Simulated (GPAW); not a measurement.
# Mn3ZnC (Pm-3m): the Mn K absorption edge, part 2 of 2

What does one-electron theory with a core hole give for the Mn K edge of Mn3ZnC (Pm-3m)?

GPAW 26.7.0; X-ray absorption from dipole matrix elements to empty bands, plane-wave PAW LDA.

So far. Step 2 (The field without a hole): The mesh shows no gap, so the system is treated as a metal and the core electron is put at the Fermi level (neutral cell). Step 3 (Spectrum without a core hole, Mn atom 2): Main maxima below 30 eV (height): 1.0 eV (0.46), 5.1 eV (0.65), 9.7 eV (1.67), 15.4 eV (1.45), 20.2 eV (1.70) and 27.5 eV (1.16). A K edge sees empty p states. The weak features of the first eV are p character mixed into the empty d bands; the main 4p edge lies above them.

**5. Spectrum with XCH, Mn atom 2**

The holes are 6.7 Å apart. In GPAW the data set carries the hole's charge, so charge=0 means a charged cell and charge=-1 a neutral one. The excited electron is kept in the cell, where it fills the lowest empty states and screens the hole. After the field has converged, empty bands are computed with the density fixed and the dipole matrix elements are summed.

xas.py

```python
import numpy as np
from ase import Atoms
from ase.parallel import parprint, paropen
from gpaw import GPAW, PW, FermiDirac, Mixer, MixerDif, setup_paths
from gpaw.test import gen
setup_paths.insert(0, '.')
gen('Mn', name='fch1s', xcname='LDA', corehole=(1, 0, 1), write_xml=True)
from gpaw.mpi import world
world.barrier()

atoms = Atoms('Zn4Mn12C4',
    cell=[[3.875537, 3.875537, 3.875537],
     [-3.875537, 3.875537, -3.875537],
     [-3.875537, 3.875537, 3.875537]],
    scaled_positions=[[0, 0, 0],
     [0.5, 0.5, 0],
     [0, 0.5, 0.5],
     [0.5, 0, 0.5],
     [0.25, 0.75, 0],
     [0.75, 0.25, 0],
     [0.25, 0.25, 0.5],
     [0.75, 0.75, 0.5],
     [0.5, 0.25, 0.75],
     [0, 0.75, 0.75],
     [0.5, 0.75, 0.25],
     [0, 0.25, 0.25],
     [0.25, 0, 0.25],
     [0.75, 0.5, 0.25],
     [0.25, 0.5, 0.75],
     [0.75, 0, 0.75],
     [0.5, 0, 0],
     [0, 0.5, 0],
     [0.5, 0.5, 0.5],
     [0, 0, 0.5]],
    magmoms=[0.0, 0.0, 0.0, 0.0, 4.0, 4.0, 4.0, 4.0, 4.0, 4.0, 4.0, 4.0, 4.0, 4.0, 4.0, 4.0, 0.0, 0.0, 0.0, 0.0],
    pbc=True)
atoms.calc = calc = GPAW(legacy_gpaw=True, mode=PW(430), xc='LDA', setups={4: 'fch1s'},
    kpts={'size': (3, 3, 3), 'gamma': True}, occupations=FermiDirac(0.1),
    charge=-1, mixer=MixerDif(0.05, 8, 50), maxiter=150,
    convergence={'density': 0.0001}, txt='scf.txt')
energy = atoms.get_potential_energy() + calc.get_reference_energy()
ef = calc.get_fermi_level()
out = dict(energy=energy, fermi=ef, forces=atoms.get_forces().tolist(), magmoms=atoms.get_magnetic_moments().tolist())
parprint(f'all-electron energy {energy:.4f} eV, Fermi level {ef:.4f} eV')
ev = np.array([[calc.get_eigenvalues(k, s) for k in range(len(calc.get_ibz_k_points()))] for s in range(calc.get_number_of_spins())])
out['homo'], out['lumo'], out['counts'] = ev[ev < ef].max(), ev[ev > ef].min(), sorted(set((ev < ef).sum((0, 2)).tolist()))
out['filled'] = (ev[:, 0] < ef).sum(1).tolist()

from ase.units import Ha
from gpaw.xas import dipole_matrix_elements
nb = int(calc.get_number_of_electrons() / 2) + 201
top, nb = nb, nb + 8 + nb // 12
nscf = calc.fixed_density(kpts={'size': (4, 4, 4), 'gamma': True}, nbands=nb,
    convergence={'bands': top, 'eigenstates': 1e-5}, maxiter=60, txt='nscf.txt')
cell = atoms.cell.array
ops = [cell.T @ U.T @ np.linalg.inv(cell.T) for U in nscf.wfs.kd.symmetry.op_scc]
E = np.arange(-6, 34, 0.1)
fwhm = np.interp(E, [4, 25], [1.16, 3.5])
Y, X, zero, highest = 0, 0, 1e9, 1e9
for spin in range(nscf.get_number_of_spins()):
    wfs = nscf.wfs
    A = dipole_matrix_elements(wfs.setups[4])
    eps = np.zeros((wfs.kd.nibzkpts, nb))
    d = np.zeros((3, A.shape[1], wfs.kd.nibzkpts, nb), complex)
    for kpt in wfs.kpt_u:
        if kpt.s == spin and 4 in kpt.P_ani:
            eps[kpt.k] = kpt.eps_n * Ha
            d[:, :, kpt.k] = (kpt.weight * wfs.nspins / 2) ** 0.5 * np.inner(A, kpt.P_ani[4])
    world.sum(eps)
    world.sum(d)
    T = np.einsum('amkn,bmkn->abkn', d, d.conj()).real
    T = sum(np.einsum('ai,ijkn,bj->abkn', R, T, R) for R in ops) / len(ops)
    empty = eps > ef
    zero, highest = min(zero, eps[empty].min()), min(highest, eps[:, top - 1].min())
    lines = [(eps, T, empty)] if spin == 0 else lines + [(eps, T, empty)]
for eps, T, empty in lines:
    f = np.einsum('aakn->akn', T).reshape(3, -1)
    x = eps.ravel() - zero
    w = np.interp(x, E, fwhm) / 2.35482
    g = np.exp(-0.5 * ((E[:, None] - x) / w) ** 2) / (w * (2 * np.pi) ** 0.5)
    Y = Y + (f * empty.ravel()) @ g.T
    X = X + (f * ~empty.ravel()) @ g.T
out.update(E=E.round(2).tolist(), xas=Y.tolist(), xes=X.tolist(), zero=zero, valid=highest - zero, nk=len(eps), nb=nb)
for i in range(0, len(E), 10):
    parprint(f'{E[i]:7.2f}', *(f'{v:10.3e}' for v in Y[:, i]))
import json
with paropen('out.json', 'w') as f:
    json.dump(out, f)
```

Run with:

```sh
OMP_NUM_THREADS=1 mpirun -n 4 gpaw python xas.py
```

Numbers of over 12 decimals in the logs are rounded to 6 here.

Log:

```text
Input parameters:
  charge: -1
  convergence: {density: 0.0001}
  kpts: {gamma: True,
         size: (3, 3, 3)}
  maxiter: 150
  mixer: {backend: pulay,
          beta: 0.05,
          method: difference,
          nmaxold: 8,
          weight: 50}
  mode: {ecut: 430.0,
         name: pw}
  occupations: {fixmagmom: False,
                name: fermi-dirac,
                width: 0.1}
  setups: {4: fch1s}

Initialize ...

[... PAW data sets ...]

Reference energy: -570133.904703  # eV

Spin-polarized calculation.
Initial magnetic moment: 48.000000

[... convergence settings ...]
Symmetries present (total): 4
  [... symmetry matrices ...]

27 k-points: 3 x 3 x 3 Monkhorst-Pack grid
8 k-points in the irreducible part of the Brillouin zone
       k-points in crystal coordinates                weights
   0:     0.00000000    0.00000000    0.00000000          1/27
   1:     0.00000000    0.00000000    0.33333333          2/27
   2:     0.33333333   -0.33333333    0.00000000          2/27
   3:     0.33333333   -0.33333333    0.33333333          4/27
   4:     0.33333333    0.00000000   -0.33333333          4/27
   5:     0.33333333    0.00000000    0.33333333          8/27
   6:     0.33333333    0.33333333    0.00000000          4/27
   7:     0.33333333    0.33333333    0.33333333          2/27

Wave functions: Plane wave expansion
  Cutoff energy: 430.000 eV
  Number of coefficients (min, max): 4685, 4729
  Pulay-stress correction: 0.000000 eV/Ang^3 (de/decut=0.000000)
  Using FFTW library
  Wavefunction extrapolation:
    Improved wavefunction reuse through dual PAW basis

Occupation numbers: Fermi-Dirac:
  width: 0.1000  # eV

Eigensolver
   Davidson(niter=2)

Densities:
  Coarse grid: 35*35*35 grid
  Fine grid: 70*70*70 grid
  Total Charge: 0.000000

Density mixing:
  Method: difference
  Backend: pulay
  Linear mixing parameter: 0.05
  old densities: 8
  Width of damping distribution: 1.1
  Damping of long wavelength oscillations: 50

[... Hamiltonian set-up ...]
Number of atoms: 20
Number of atomic orbitals: 208
Number of bands in calculation: 180
Number of valence electrons: 245
Bands to converge: occupied

... initialized

Initializing position-dependent things.

Density initialized from atomic densities
Creating initial wave functions:
  180 bands from LCAO basis set

                         Mn

                    Mn
                     Mn Zn
               Mn   C    Mn

                   Mn        Mn
           Mn     C Mn Mn  C
              Zn        Zn
                  Mn
                   MnZn
                  C

Atomic positions and initial magnetic moments

Positions:
   0 Zn     0.000000    0.000000    0.000000    ( 0.0000,  0.0000,  0.0000)
   1 Zn     0.000000    3.875537    0.000000    ( 0.0000,  0.0000,  0.0000)
   2 Zn    -3.875537    3.875537    0.000000    ( 0.0000,  0.0000,  0.0000)
   3 Zn     0.000000    3.875537    3.875537    ( 0.0000,  0.0000,  0.0000)
   4 Mn    -1.937769    3.875537   -1.937769    ( 0.0000,  0.0000,  4.0000)
   5 Mn     1.937769    3.875537    1.937769    ( 0.0000,  0.0000,  4.0000)
   6 Mn    -1.937769    3.875537    1.937769    ( 0.0000,  0.0000,  4.0000)
[...]
17 C     -1.937769    1.937769   -1.937769    ( 0.0000,  0.0000,  0.0000)
  18 C     -1.937769    5.813306    1.937769    ( 0.0000,  0.0000,  0.0000)
  19 C     -1.937769    1.937769    1.937769    ( 0.0000,  0.0000,  0.0000)

Unit cell:
           periodic     x           y           z      points  spacing
  1. axis:    yes    3.875537    3.875537    3.875537    35     0.1566
  2. axis:    yes   -3.875537    3.875537   -3.875537    35     0.1566
  3. axis:    yes   -3.875537    3.875537    3.875537    35     0.1566

  Lengths:   6.712627   6.712627   6.712627
  Angles:   70.528779  70.528779 109.471221

Effective grid spacing dv^(1/3) = 0.1758

[...]
1 Zn ( 0.000000,  0.000000, -0.056302)
   2 Zn ( 0.000000,  0.000000, -0.056301)
   3 Zn ( 0.000000,  0.000000, -0.056301)
   4 Mn ( 0.000000,  0.000000,  1.527292)
   5 Mn ( 0.000000,  0.000000,  2.079710)
   6 Mn ( 0.000000,  0.000000,  1.883765)
   7 Mn ( 0.000000,  0.000000,  1.883765)
   8 Mn ( 0.000000,  0.000000,  1.991883)
   9 Mn ( 0.000000,  0.000000,  1.991883)
  10 Mn ( 0.000000,  0.000000,  1.991892)
  11 Mn ( 0.000000,  0.000000,  1.991892)
  12 Mn ( 0.000000,  0.000000,  1.991883)
  13 Mn ( 0.000000,  0.000000,  1.991883)
  14 Mn ( 0.000000,  0.000000,  1.991892)
  15 Mn ( 0.000000,  0.000000,  1.991892)
  16 C  ( 0.000000,  0.000000, -0.079352)
  17 C  ( 0.000000,  0.000000, -0.079352)
  18 C  ( 0.000000,  0.000000, -0.080519)
  19 C  ( 0.000000,  0.000000, -0.080519)

Energy contributions relative to reference atoms: (reference = -570133.904703)

Kinetic:        +26.446932
Potential:      -25.880173
External:        +0.000000
XC:            -219.101977
Entropy (-ST):   -0.672380
Local:           +1.742418
SIC:             +0.000000
--------------------------
Free energy:   -217.465179
Extrapolated:  -217.128990

Spin contamination: 2.078392 electrons
Showing only first 2 kpts
                      Up                     Down
 Kpt  Band  Eigenvalues  Occupancy  Eigenvalues  Occupancy
  0   120      7.14578    0.99993      8.89929    0.00033
  0   121      7.25291    0.99979      8.90599    0.00031
  0   122      7.27355    0.99974      8.91104    0.00029
  0   123      7.27355    0.99974      8.97754    0.00015

  1   120      7.14073    0.99993      8.78270    0.00106
  1   121      7.20358    0.99987      8.87342    0.00043
  1   122      7.23918    0.99981      9.02825    0.00009
  1   123      7.27479    0.99973      9.08714    0.00005

Fermi level: 8.09739

No gap
No difference between direct/indirect transitions

Forces in eV/Ang:
  0 Zn    0.02781    0.00000    0.02781
  1 Zn   -0.02765    0.00000   -0.02765
  2 Zn    0.02766    0.00000   -0.02782
  3 Zn   -0.02782    0.00000    0.02766
  4 Mn   -0.00007    0.00000   -0.00007
  5 Mn   -0.00009    0.00000   -0.00009
  6 Mn    0.00008    0.00000    0.00010
[...]
17 C    -0.00008    0.29494   -0.00008
 18 C     0.00008    0.00000    0.00008
 19 C     0.00008    0.00000    0.00008
Scalar-relativistic atomic LDA calculation for Mn (Manganese, Z=25)
Core hole in 1s state (1s occupation: 1.0)
600 radial gridpoints.
|------------------------------------------------|
|------------------------------------------------|
[... the atom generator's iteration count ...]

Energy contributions:
-------------------------
Kinetic:     +922.704224
XC:           -42.900924
Potential:  -1794.747360
-------------------------
Total:       -914.944061

state      eigenvalue         ekin         rmax
-----------------------------------------------
1s^1.0 :  -246.461378   313.066191        0.040
2s^2.0 :   -29.879301    59.015817        0.227
2p^6.0 :   -26.182959    58.698463        0.181
3s^2.0 :    -3.886191    13.056344        0.709
3p^6.0 :    -2.747976    11.710254        0.711
3d^5.0 :    -0.817995     7.936047        0.690
4s^2.0 :    -0.517955     1.680586        2.209
4p^0.0 :    -0.321151     1.146628        2.641
-----------------------------------------------
(units: Bohr and Hartree)

Generating PAW setup
Kinetic energy of the core from tauc = 788.605039
Cutoffs:
rc(s)=2.410
rc(p)=2.420
rc(d)=2.150
rc(vbar)=2.350
rc(comp)=2.290
rc(nct)=2.420

Kinetic energy of the core states: 783.288602
Charge: 1.0
Core electrons: 9.0
Valence electrons: 15.0
Pseudo-core charge: 0.000000
Shape function alpha=1.907
Pseudo-electron charge 3.904841
state    eigenvalue         norm
--------------------------------
3s(2) :    -3.886191     0.080538
4s(2) :    -0.517955     1.109926
3p(6) :    -2.747976     0.061417
4p(0) :    -0.321151     1.012683
3d(5) :    -0.817995     0.231082
*d    :     0.182005
--------------------------------

Diagonalizing with gridspacing h=0.050

state   all-electron     PAW
-------------------------------
3s:      -3.886191    -3.886504
3p:      -2.747976    -2.748756
3d:      -0.817995    -0.819363
*f:                   -0.022208
-------------------------------
all-electron energy -570351.0337 eV, Fermi level 8.0974 eV
  -6.00  4.500e-41  7.439e-42  4.500e-41
  -5.00  3.680e-31  7.646e-32  3.680e-31
  -4.00  5.123e-23  1.338e-23  5.123e-23
  -3.00  1.233e-16  4.095e-17  1.233e-16
  -2.00  5.260e-12  2.293e-12  5.260e-12
  -1.00  4.226e-09  2.615e-09  4.226e-09
  -0.00  8.922e-08  9.122e-08  8.922e-08
[...]
31.00  4.313e-07  5.580e-07  4.313e-07
  32.00  4.211e-07  5.317e-07  4.211e-07
  33.00  4.356e-07  5.077e-07  4.356e-07
[key lines of the parts left out:]
Converged after 67 iterations.
Dipole moment: (0.109389, -0.000000, 0.109389) |e|*Ang
```

The job ended after 22 min (4 MPI ranks of Intel Xeon Platinum 8559C (Emerald Rapids), shared host; peak memory 1.4 GiB; 87 min of CPU time).

The Mn K spectrum, Mn atom 2, excited-electron core hole (neutral cell) (energy from the lowest empty level; intensity scaled to a mean of 1 over the first 20 eV):

| E (eV) | intensity |
| --- | --- |
| -2.0 | 0.00 |
| -1.5 | 0.00 |
| -1.0 | 0.01 |
| -0.5 | 0.06 |
| 0.0 | 0.19 |
| 0.5 | 0.35 |
| 1.0 | 0.43 |
| 1.5 | 0.40 |
| 2.0 | 0.37 |
| 2.5 | 0.37 |
| 3.0 | 0.33 |
| 3.5 | 0.34 |
| 4.0 | 0.47 |
| 4.5 | 0.60 |
| 5.0 | 0.66 |
| 5.5 | 0.62 |
| 6.0 | 0.52 |
| 6.5 | 0.44 |
| 7.0 | 0.42 |
| 7.5 | 0.52 |
| 8.0 | 0.79 |
| 8.5 | 1.19 |
| 9.0 | 1.57 |
| 9.5 | 1.72 |
| 10.0 | 1.60 |
| 10.5 | 1.34 |
| 11.0 | 1.13 |
| 11.5 | 1.04 |
| 12.0 | 1.05 |
| 12.5 | 1.12 |
| 13.0 | 1.20 |
| 13.5 | 1.25 |
| 14.0 | 1.27 |
| 14.5 | 1.29 |
| 15.0 | 1.32 |
| 15.5 | 1.35 |
| 16.0 | 1.40 |
| 16.5 | 1.44 |
| 17.0 | 1.49 |
| 17.5 | 1.51 |
| 18.0 | 1.52 |
| 18.5 | 1.52 |
| 19.0 | 1.54 |
| 19.5 | 1.56 |
| 20.0 | 1.59 |
| 20.5 | 1.60 |
| 21.0 | 1.56 |
| 21.5 | 1.50 |
| 22.0 | 1.42 |
| 22.5 | 1.35 |
| 23.0 | 1.29 |
| 23.5 | 1.24 |
| 24.0 | 1.19 |
| 24.5 | 1.15 |
| 25.0 | 1.11 |
| 25.5 | 1.07 |
| 26.0 | 1.05 |
| 26.5 | 1.04 |
| 27.0 | 1.04 |
| 27.5 | 1.06 |
| 28.0 | 1.08 |
| 28.5 | 1.09 |
| 29.0 | 1.09 |
| 29.5 | 1.08 |
| 30.0 | 1.05 |
| 30.5 | 1.02 |
| 31.0 | 0.98 |
| 31.5 | 0.96 |
| 32.0 | 0.95 |

Main maxima below 30 eV (height): 1.1 eV (0.43), 5.1 eV (0.66), 9.5 eV (1.72), 20.3 eV (1.60) and 28.8 eV (1.09). A K edge sees empty p states. The first eV above the zero hold little dipole weight, as the lowest empty bands are of d character; the main edge, of 4p character, rises through 0.6 near 8 eV above the zero.

The total-energy difference is 6518.28 eV.

**6. What the core hole does**

Both curves are counted from their own zero, so only the shift of weight within the empty states shows.

| E (eV) | no hole | XCH |
| --- | --- | --- |
| -2.0 | 0.00 | 0.00 |
| -1.0 | 0.01 | 0.01 |
| 0.0 | 0.22 | 0.19 |
| 1.0 | 0.46 | 0.43 |
| 2.0 | 0.37 | 0.37 |
| 3.0 | 0.39 | 0.33 |
| 4.0 | 0.44 | 0.47 |
| 5.0 | 0.64 | 0.66 |
| 6.0 | 0.56 | 0.52 |
| 7.0 | 0.45 | 0.42 |
| 8.0 | 0.75 | 0.79 |
| 9.0 | 1.42 | 1.57 |
| 10.0 | 1.63 | 1.60 |
| 11.0 | 1.23 | 1.13 |
| 12.0 | 1.05 | 1.05 |
| 13.0 | 1.11 | 1.20 |
| 14.0 | 1.27 | 1.27 |
| 15.0 | 1.43 | 1.32 |
| 16.0 | 1.42 | 1.40 |
| 17.0 | 1.35 | 1.49 |
| 18.0 | 1.44 | 1.52 |
| 19.0 | 1.59 | 1.54 |
| 20.0 | 1.69 | 1.59 |
| 21.0 | 1.63 | 1.56 |
| 22.0 | 1.47 | 1.42 |
| 23.0 | 1.33 | 1.29 |
| 24.0 | 1.23 | 1.19 |
| 25.0 | 1.15 | 1.11 |
| 26.0 | 1.13 | 1.05 |
| 27.0 | 1.15 | 1.04 |
| 28.0 | 1.15 | 1.08 |
| 29.0 | 1.10 | 1.09 |
| 30.0 | 1.04 | 1.05 |
| 31.0 | 1.03 | 0.98 |
| 32.0 | 1.05 | 0.95 |

With each curve scaled to its own mean, the area from −2 to 6 eV with the hole is 2.7 against 2.8, and the centre of weight from −1 to 20 eV moves by +0.1 eV (first and strongest maxima below 20 eV: 1.0 eV (0.46), 5.1 eV (0.65), 9.7 eV (1.67) and 15.4 eV (1.45) without the hole, 1.1 eV (0.43), 5.1 eV (0.66) and 9.5 eV (1.72) with it), a small effect on these measures.

**7. Summary of results**

```json
{"absorber and edge": "Mn K, atom 2 of the ground-state input (counted from 1)", "surroundings": "2 C at 1.94 Å (linear, site symmetry 4/mmm)", "highest intensity below 24 eV": "9.5 eV above the zero, height 1.72", "photon energy of the zero (spin-polarised hole, raw)": "6518.3 eV (LDA puts this hole about 15 eV below PBE, itself good to a few eV)"}
```

**Reading.** The Mn K edge of atom 2, with 2 C at 1.94 Å (linear, site symmetry 4/mmm), has its highest intensity of the first 24 eV at 9.5 eV above the zero, near 6528 eV in photon energy (LDA puts this hole about 15 eV below PBE, itself good to a few eV), 1.7 times the mean level of the first 20 eV (Gaussian full width 1.16 eV up to 4 eV, rising linearly to 3.5 eV at 25 eV). With each curve scaled to its own mean, the area from −2 to 6 eV with the hole is 2.7 against 2.8, and the centre of weight from −1 to 20 eV moves by +0.1 eV (first and strongest maxima below 20 eV: 1.0 eV (0.46), 5.1 eV (0.65), 9.7 eV (1.67) and 15.4 eV (1.45) without the hole, 1.1 eV (0.43), 5.1 eV (0.66) and 9.5 eV (1.72) with it), a small effect on these measures. The strongest dipole feature below the main edge lies at 5.1 eV (height 0.66); the site has an inversion centre, so it comes from p states mixed with the neighbours' empty states, not from local p–d mixing. The hole lies in one spin channel, while the script sums the empty states of both and takes the lower zero; where the two channels are split, this blurs and shifts the curve. Quadrupole 1s→3d transitions, which feed the pre-edge, are not in the dipole spectrum. The spins start ferromagnetically in a simple order, which needn't be the measured one; gap and edge can depend on it. The mesh is coarse (0.29 Å⁻¹ between points), so small maxima may be mesh ripples. Lifetime broadening is put in by hand, and intensities beyond about 20 eV depend on it and on the partial waves. The structure is a computed Materials Project entry and may be a hypothetical form.

[Banner, clock and machine lines of the logs are left out without a mark of their own.]

[Logs are printed without paths, hosts, clocks, repeated set-up lines and the standing remarks that a program may print on its own settings, such as how far it seeks lower states.]

[Hosts, paths, dates, database ids (printed as entryN), source tags and the programs' standing remarks are cut or masked in the printed files.]

[Lists of maxima count a maximum above −3 eV only where it reaches 4 % of the highest in the window and stands out from its surroundings by 2 % of it (1.5 % where it reaches 55 %); shoulders and weaker maxima are passed over, and of the rest the first, up to two pre-edge ones and the few strongest are named.]
